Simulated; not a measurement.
# Charge state 0 of V_Ti in TiO2 (Pbcn)

One charge state (0) of a vacancy in TiO2 (Pbcn), run in a cell of 96 host atoms with 1 Ti taken out.

Method: plane-wave PAW DFT, r2SCAN; relaxation and single points of a defect supercell.

## 1. Set-up

The cell holds 95 atoms: 31 Ti and 64 O. Its edges and angles: a = 9.092 Å, b = 11.028 Å, c = 9.789 Å, α = 90.0°, β = 90.0°, γ = 90.0°. It derives from TiO2 (space group Pbcn). Nearest the centre at fractional (0.500, 0.412, 0.625): O67 at 1.87 Å, O17 at 1.87 Å, O19 at 1.95 Å, O54 at 1.95 Å, O47 at 2.10 Å, O93 at 2.10 Å, Ti87 at 3.12 Å, Ti75 at 3.12 Å.

The host's dielectric constants go in as inputs: (8.12, 6.56, 7.66) for the electrons alone, (96.87, 32.60, 88.34) with the ions, computed on the host (DFPT, PBEsol, on the r2SCAN cell), and a cell off the functional's own equilibrium shifts the ionic part.

The cell's shortest repeat is 9.1 Å.

## 2. Relaxation, r2SCAN

Random displacements of about 0.05 Å break the site symmetry at the start, so that the relaxation can reach a distorted minimum if there is one. Forces are taken at one point at (¼, ¼, ¼).

q0.relax/input.yaml reads:

```yaml
crystal:
  lattice:
    - [9.09218302, 0.0, 0.0]
    - [0.0, 11.02768453, 0.0]
    - [0.0, 0.0, 9.78927108]
  atoms:
    - { symbol: Ti, position: [0.25, 0.33790859, 0.375] }
    - { symbol: Ti, position: [0.0, 0.41209141, 0.125] }
[... 2 atom lines left out ...]
    - { symbol: O, position: [0.36443559, 0.30908112, 0.04041709] }
    - { symbol: O, position: [0.11443559, 0.44091888, 0.45958291] }
    - { symbol: O, position: [0.38556441, 0.44091888, 0.29041709] }
[... 1 atom line left out ...]
    - { symbol: O, position: [0.36443559, 0.19091888, 0.29041709] }
[... 2 atom lines left out ...]
    - { symbol: O, position: [0.13556441, 0.19091888, 0.45958291] }
    - { symbol: Ti, position: [0.25, 0.33790859, 0.875] }
    - { symbol: Ti, position: [0.0, 0.41209141, 0.625] }
    - { symbol: Ti, position: [0.25, 0.16209141, 0.625] }
[... 1 atom line left out ...]
    - { symbol: O, position: [0.36443559, 0.30908112, 0.54041709] }
[... 1 atom line left out ...]
    - { symbol: O, position: [0.38556441, 0.44091888, 0.79041709] }
    - { symbol: O, position: [0.13556441, 0.30908112, 0.70958291] }
    - { symbol: O, position: [0.36443559, 0.19091888, 0.79041709] }
[... 1 atom line left out ...]
    - { symbol: O, position: [0.38556441, 0.05908112, 0.54041709] }
[... 9 atom lines left out ...]
    - { symbol: O, position: [0.36443559, 0.69091888, 0.29041709] }
[... 1 atom line left out ...]
    - { symbol: O, position: [0.38556441, 0.55908112, 0.04041709] }
[... 3 atom lines left out ...]
    - { symbol: Ti, position: [0.25, 0.66209141, 0.625] }
[... 1 atom line left out ...]
    - { symbol: O, position: [0.36443559, 0.80908112, 0.54041709] }
[... 3 atom lines left out ...]
    - { symbol: O, position: [0.36443559, 0.69091888, 0.79041709] }
    - { symbol: O, position: [0.11443559, 0.55908112, 0.70958291] }
    - { symbol: O, position: [0.38556441, 0.55908112, 0.54041709] }
[... 1 atom line left out ...]
    - { symbol: Ti, position: [0.75, 0.33790859, 0.375] }
[... 2 atom lines left out ...]
    - { symbol: Ti, position: [0.5, 0.08790859, 0.375] }
[... 1 atom line left out ...]
    - { symbol: O, position: [0.61443559, 0.44091888, 0.45958291] }
[... 1 atom line left out ...]
    - { symbol: O, position: [0.63556441, 0.30908112, 0.20958291] }
[... 3 atom lines left out ...]
    - { symbol: O, position: [0.63556441, 0.19091888, 0.45958291] }
    - { symbol: Ti, position: [0.75, 0.33790859, 0.875] }
    - { symbol: Ti, position: [0.75, 0.16209141, 0.625] }
    - { symbol: Ti, position: [0.5, 0.08790859, 0.875] }
    - { symbol: O, position: [0.86443559, 0.30908112, 0.54041709] }
    - { symbol: O, position: [0.61443559, 0.44091888, 0.95958291] }
    - { symbol: O, position: [0.88556441, 0.44091888, 0.79041709] }
    - { symbol: O, position: [0.63556441, 0.30908112, 0.70958291] }
    - { symbol: O, position: [0.86443559, 0.19091888, 0.79041709] }
    - { symbol: O, position: [0.61443559, 0.05908112, 0.70958291] }
[... 1 atom line left out ...]
    - { symbol: O, position: [0.63556441, 0.19091888, 0.95958291] }
[... 3 atom lines left out ...]
    - { symbol: Ti, position: [0.5, 0.58790859, 0.375] }
[... 5 atom lines left out ...]
    - { symbol: O, position: [0.61443559, 0.55908112, 0.20958291] }
[... 1 atom line left out ...]
    - { symbol: O, position: [0.63556441, 0.69091888, 0.45958291] }
[... 2 atom lines left out ...]
    - { symbol: Ti, position: [0.75, 0.66209141, 0.625] }
    - { symbol: Ti, position: [0.5, 0.58790859, 0.875] }
[... 3 atom lines left out ...]
    - { symbol: O, position: [0.63556441, 0.80908112, 0.70958291] }
[... 1 atom line left out ...]
    - { symbol: O, position: [0.61443559, 0.55908112, 0.70958291] }
    - { symbol: O, position: [0.88556441, 0.55908112, 0.54041709] }
    - { symbol: O, position: [0.63556441, 0.69091888, 0.95958291] }
  host:
    repeats: [2, 2, 2]
    atoms:
      - { symbol: Ti, position: [0.5, 0.67581718, 0.75] }
      - { symbol: Ti, position: [0.0, 0.82418282, 0.25] }
      # ... 10 more atoms of the perfect host
basis:
  ecutwfc: 500
  xc_grid: 2
hamiltonian:
  xc: r2scan
  pseudopotentials: { kind: paw, paw: { folder: soft_1 } }
kpoints:
  mp_grid: { grid: [1, 1, 1], shift: [0.25, 0.25, 0.25] }
scf:
  occupations: { method: fixed }
  max_iter: 80
output:
  forces: true
  charged_corrections:
    epsilon: [8.12, 6.56, 7.66]
    static_epsilon: [96.87, 32.6, 88.34]
    defect_position: [0.5, 0.412091, 0.625]
relax:
  f_tol: 0.02
  max_steps: 80
  random_displacement: { amplitude: 0.05, seed: 2908 }
checkpoint:
  write: "../q0.relax.run"
  compress: false
  write_wavefunctions: true
  write_every: 100000
```

Command:

```bash
> dft run input.yaml --threads 32 --pin off --max-ram 56524MiB --backend cuda --events-out ev --progress --plain --runs-dir out --max-vram 78GiB
```

Numbers of over 12 decimals in the logs are rounded to 6 here.

Output:

```text
[... repeated set-up lines and file paths are left out, and long positions are rounded to six places ...]
Engine: dft, aarch64-unknown-linux-gnu
Pseudopotentials: kind: paw
Pseudopotential: Ti, paw, valence charge 12, recommended cutoff 500 eV (meta_gga), soft_1/Ti.paw
Pseudopotential: O, paw, valence charge 6, recommended cutoff 500 eV (meta_gga), soft_1/O.paw
Functional definition: r2SCAN
  parameter k0 = 0.174
  parameter k1 = 0.065
  parameter a1 = 4.9479
  exchange = r2scan_x(k0 = k0, k1 = k1, a1 = a1)
  correlation = r2scan_c
[...]
Crystal: 95 atoms, lattice volume = 981.528 Å³
Basis set: ecut = 500 eV, 24899 PW (Γ), exchange–correlation on 144×162×144 points (8 copies of the dense FFT grid, shifted against one another)
Bands: 473, of which v1, the nominal top of the filled ones, is band 378 counted from 1 (377 counted from 0)
Symmetry: 1 space group operations
k-points: 1
Non-local potential: Ti, projectors of the file, l = 0: 3, l = 1: 2, l = 2: 3, l = 3: 1
Non-local potential: O, projectors of the file, l = 0: 2, l = 1: 2, l = 2: 1
PAW form: soft (Blöchl's): semilocal exchange-correlation on the pseudo side does not see the compensation charge
PAW frozen core: Ti, regenerated for the run's functional (the file was generated under x = pbe(κ = 0.804, μ = 0.219515), c = pbe(β = 0.066725))
PAW frozen core: O, regenerated for the run's functional (the file was generated under x = pbe(κ = 0.804, μ = 0.219515), c = pbe(β = 0.066725))
PAW one-centre angular grid: Ti, 590 points (default); XC on 160 Gauss nodes
PAW one-centre angular grid: O, 302 points (default); XC on 160 Gauss nodes
Initial density: superposition of atomic densities (chi_scale 0.1, normalization cell, long waves kept (reshape's long-wave potential 0.47 eV rms))
Initial wavefunctions: pseudopotential atomic-orbital guess
[...]
Functional: x = r2scan, c = r2scan; τ floored in thin density (d = 2e-4 eV/Å³)
SCF iter   1: F=—  HF=-114159.795772 eV  |F-HF|=—  |Δ(HF+E_count)|=         —  Δρ=9.42e-2  dr2=1.19e2  dr2_τ=1.14e1  ethr=3.10e-3  ⟨swp⟩=4.0  Hψ=1279  notcnv=0  defer=91
preconditioner: auto → Resta (q_TF=auto, 2.612 Å⁻¹)  ε∞=7.3  [insulator: Δε(μ)=0.191 eV  Ē_g=10.675 eV  n_scr=282 (ndim 8)  ℏωp=26.7 eV  f_vac=0.001  ε∞_Penn≈7.3]
SCF iter   2: F=—  HF=-114162.544844 eV  |F-HF|=—  |Δ(HF+E_count)|=    2.75e0  Δρ=7.46e-2  dr2=6.00e1  dr2_τ=6.65e0  ethr=3.10e-3  ⟨swp⟩=3.0  Hψ=1018  notcnv=0  defer=91
[...]
SCF iter  31: F=-114156.881550 eV  HF=-114156.881556 eV  |F-HF|=5.69e-6  |Δ(HF+E_count)|=   5.30e-8  Δρ=3.11e-5  dr2=8.59e-6  dr2_τ=8.56e-7  ethr=1.32e-9  ⟨swp⟩=2.0  Hψ=1055  notcnv=0
SCF 1 converged in 31 iterations: F = -114156.881550 eV  dr2 = 8.59e-6
  greatest PAW one-centre occupation: 1.000 electrons in one spin orbital (limit 2), on the Ti atom at site 3 (counted from 0), in its partial waves of l = 1
relax step   1: F+E_penalty+E_count = -114156.88154987 eV  Δ(F+E_penalty+E_count) = +0.000e0 eV  max|allowed force component| = 2.043e0 eV/Å  Δτ_max = 0.0000 Å  (31 SCF iters, dr2 threshold 1.00e-5 eV, accepted)
[... the SCF cycles and remarks between the steps are left out from here to the last step ...]
relax step   2: F+E_penalty+E_count = -114158.81560812 eV  Δ(F+E_penalty+E_count) = -1.934e0 eV  max|allowed force component| = 1.619e0 eV/Å  Δτ_max = 0.1185 Å  (17 SCF iters, dr2 threshold 1.00e-4 eV, accepted)
relax step   3: F+E_penalty+E_count = -114159.99725451 eV  Δ(F+E_penalty+E_count) = -1.182e0 eV  max|allowed force component| = 3.833e-1 eV/Å  Δτ_max = 0.1867 Å  (16 SCF iters, dr2 threshold 1.00e-4 eV, accepted)
[...]
SCF 4 converged in 15 iterations: F = -114160.088240 eV  dr2 = 5.56e-6
[...]
relax step   4: F+E_penalty+E_count = -114160.08823998 eV  Δ(F+E_penalty+E_count) = -9.099e-2 eV  max|allowed force component| = 1.909e-1 eV/Å  Δτ_max = 0.0565 Å  (15 SCF iters, dr2 threshold 9.18e-6 eV, accepted)
[...]
SCF 5 converged in 14 iterations: F = -114160.109908 eV  dr2 = 1.82e-6
[...]
SCF 7 converged in 19 iterations: F = -114160.090987 eV  dr2 = 4.07e-8
[...]
SCF 9 converged in 17 iterations: F = -114160.129642 eV  dr2 = 2.53e-8
[...]
SCF 11 converged in 14 iterations: F = -114160.135897 eV  dr2 = 1.43e-6
[...]
SCF 13 converged in 12 iterations: F = -114160.159978 eV  dr2 = 1.02e-5
[...]
SCF 15 converged in 11 iterations: F = -114160.797524 eV  dr2 = 5.93e-5
[...]
SCF 17 converged in 10 iterations: F = -114161.137596 eV  dr2 = 8.01e-5
[...]
SCF 19 converged in 18 iterations: F = -114161.283442 eV  dr2 = 3.74e-8
[...]
SCF 21 converged in 17 iterations: F = -114161.304270 eV  dr2 = 5.30e-8
[...]
SCF 23 converged in 10 iterations: F = -114161.305772 eV  dr2 = 2.30e-7
[...]
SCF 25 converged in 10 iterations: F = -114161.306565 eV  dr2 = 4.58e-8
[...]
- { symbol: Ti, position: [-0.000139, 0.914176, 0.624923] }
    - { symbol: Ti, position: [0.245188, 0.663600, 0.629355] }
    - { symbol: Ti, position: [-0.001884, 0.586103, 0.874940] }
    - { symbol: O, position: [0.362813, 0.811501, 0.543250] }
    - { symbol: O, position: [0.114869, 0.935251, 0.959866] }
    - { symbol: O, position: [0.385546, 0.940671, 0.791544] }
    - { symbol: O, position: [0.135557, 0.808942, 0.711578] }
    - { symbol: O, position: [0.366940, 0.691698, 0.791047] }
    - { symbol: O, position: [0.112445, 0.558232, 0.710167] }
    - { symbol: O, position: [0.373933, 0.564012, 0.539917] }
    - { symbol: O, position: [0.145012, 0.681857, 0.961431] }
    - { symbol: Ti, position: [0.749215, 0.336364, 0.378857] }
    - { symbol: Ti, position: [0.499260, 0.397034, 0.124783] }
    - { symbol: Ti, position: [0.755472, 0.160845, 0.123767] }
    - { symbol: Ti, position: [0.502310, 0.088493, 0.373211] }
    - { symbol: O, position: [0.865296, 0.304871, 0.043145] }
    - { symbol: O, position: [0.627929, 0.455310, 0.422422] }
    - { symbol: O, position: [0.888701, 0.438310, 0.289747] }
    - { symbol: O, position: [0.639562, 0.305812, 0.207480] }
    - { symbol: O, position: [0.865380, 0.186691, 0.288926] }
    - { symbol: O, position: [0.614479, 0.058951, 0.209459] }
    - { symbol: O, position: [0.886434, 0.054689, 0.040206] }
    - { symbol: O, position: [0.635593, 0.192336, 0.458188] }
    - { symbol: Ti, position: [0.746559, 0.332800, 0.868755] }
    - { symbol: Ti, position: [0.741271, 0.170739, 0.631715] }
    - { symbol: Ti, position: [0.498020, 0.088565, 0.876165] }
    - { symbol: O, position: [0.863938, 0.309922, 0.542409] }
    - { symbol: O, position: [0.613294, 0.437185, 0.960219] }
    - { symbol: O, position: [0.888182, 0.440290, 0.791732] }
    - { symbol: O, position: [0.645058, 0.299765, 0.715867] }
    - { symbol: O, position: [0.868062, 0.187939, 0.793142] }
    - { symbol: O, position: [0.612488, 0.057500, 0.710255] }
    - { symbol: O, position: [0.885386, 0.058300, 0.542528] }
    - { symbol: O, position: [0.634616, 0.189052, 0.961878] }
    - { symbol: Ti, position: [0.745152, 0.833735, 0.375632] }
    - { symbol: Ti, position: [0.499869, 0.915663, 0.124796] }
    - { symbol: Ti, position: [0.757749, 0.676234, 0.111177] }
    - { symbol: Ti, position: [0.487827, 0.578310, 0.394111] }
    - { symbol: O, position: [0.865556, 0.807528, 0.038737] }
    - { symbol: O, position: [0.614049, 0.941016, 0.458191] }
    - { symbol: O, position: [0.884327, 0.935619, 0.289859] }
    - { symbol: O, position: [0.635552, 0.810923, 0.206775] }
    - { symbol: O, position: [0.854601, 0.682234, 0.287987] }
    - { symbol: O, position: [0.563015, 0.576549, 0.170962] }
    - { symbol: O, position: [0.883639, 0.558687, 0.040636] }
    - { symbol: O, position: [0.632241, 0.692238, 0.458572] }
    - { symbol: Ti, position: [0.745549, 0.837849, 0.869330] }
    - { symbol: Ti, position: [0.499470, 0.915996, 0.625168] }
    - { symbol: Ti, position: [0.752938, 0.663606, 0.619510] }
    - { symbol: Ti, position: [0.512854, 0.578478, 0.855653] }
    - { symbol: O, position: [0.863591, 0.809216, 0.538590] }
    - { symbol: O, position: [0.614704, 0.941189, 0.958945] }
    - { symbol: O, position: [0.887048, 0.939767, 0.790006] }
    - { symbol: O, position: [0.636131, 0.811266, 0.707039] }
    - { symbol: O, position: [0.868915, 0.691715, 0.788794] }
    - { symbol: O, position: [0.625308, 0.563594, 0.709289] }
    - { symbol: O, position: [0.886965, 0.558235, 0.539656] }
    - { symbol: O, position: [0.640698, 0.693670, 0.951521] }
```

Elapsed: 28 s, on 1 × NVIDIA GB200 with 32 threads of Arm Neoverse V2, shared host; peak memory 1.9 GiB.

Step by step (22 of 25):

| step | energy less that of the first step (eV) | largest force component (eV/Å) |
| --- | --- | --- |
| 1 | 0.0000 | 2.0433 |
| 2 | -1.9341 | 1.6190 |
| 3 | -3.1157 | 0.3833 |
| 4 | -3.2067 | 0.1909 |
| 6 | -3.1899 | 0.2772 |
| 7 | -3.2094 | 0.2963 |
| 8 | -3.2459 | 0.0428 |
| 9 | -3.2481 | 0.0494 |
| 10 | -3.2502 | 0.0486 |
| 11 | -3.2543 | 0.0557 |
| 12 | -3.2594 | 0.1148 |
| 14 | -3.4511 | 1.1274 |
| 15 | -3.9160 | 1.6671 |
| 16 | -4.0698 | 2.9933 |
| 17 | -4.2560 | 0.8869 |
| 18 | -3.7755 | 1.6824 |
| 19 | -4.4019 | 0.2608 |
| 20 | -4.1962 | 0.7515 |
| 22 | -4.4231 | 0.0942 |
| 23 | -4.4242 | 0.0358 |
| 24 | -4.4244 | 0.0368 |
| 25 | -4.4250 | 0.0052 |

Relaxation steps 6, 7, 18, 20 were tried and not accepted.

The atoms that moved most (Å, from the sites as typed, ahead of the random displacement, the mean shift of all atoms taken out):

| atom | dx | dy | dz | length |
| --- | --- | --- | --- | --- |
| O35 | 0.468 | 0.194 | 0.389 | 0.639 |
| O81 | -0.465 | 0.196 | -0.377 | 0.630 |
| O19 | -0.118 | 0.162 | 0.381 | 0.431 |
| O54 | 0.125 | 0.162 | -0.363 | 0.417 |
| Ti87 | 0.119 | -0.101 | -0.188 | 0.245 |
| Ti75 | -0.108 | -0.103 | 0.188 | 0.240 |
| Ti27 | -0.076 | 0.158 | 0.137 | 0.223 |
| Ti74 | 0.073 | 0.159 | -0.134 | 0.221 |

The largest force component ends at 0.0052 eV/Å, within the tolerance of 0.02 eV/Å. The energy fell by 4.43 eV, counted from the randomly displaced start.

The atoms nearest to the centre after the run:

| atom | distance (Å) |
| --- | --- |
| O67 | 2.016 |
| O17 | 2.019 |
| O93 | 2.184 |
| O47 | 2.194 |
| O54 | 2.348 |
| O19 | 2.361 |
| Ti87 | 2.912 |
| Ti75 | 2.912 |

[end of part 1 of 2]

[Logs are printed without paths, hosts, clocks, repeated set-up lines and the standing remarks that a program may print on its own settings, such as how far it seeks lower states.]

[Hosts, paths, dates, database ids (printed as entryN), source tags and the programs' standing remarks are cut or masked in the printed files.]

[A defect's name tells the site on which it was built; relaxed atoms can leave that site.]

[For some hosts the program warned that the k-mesh of the response run may be too coarse for force constants and the static dielectric constant; such warnings are not shown here.]
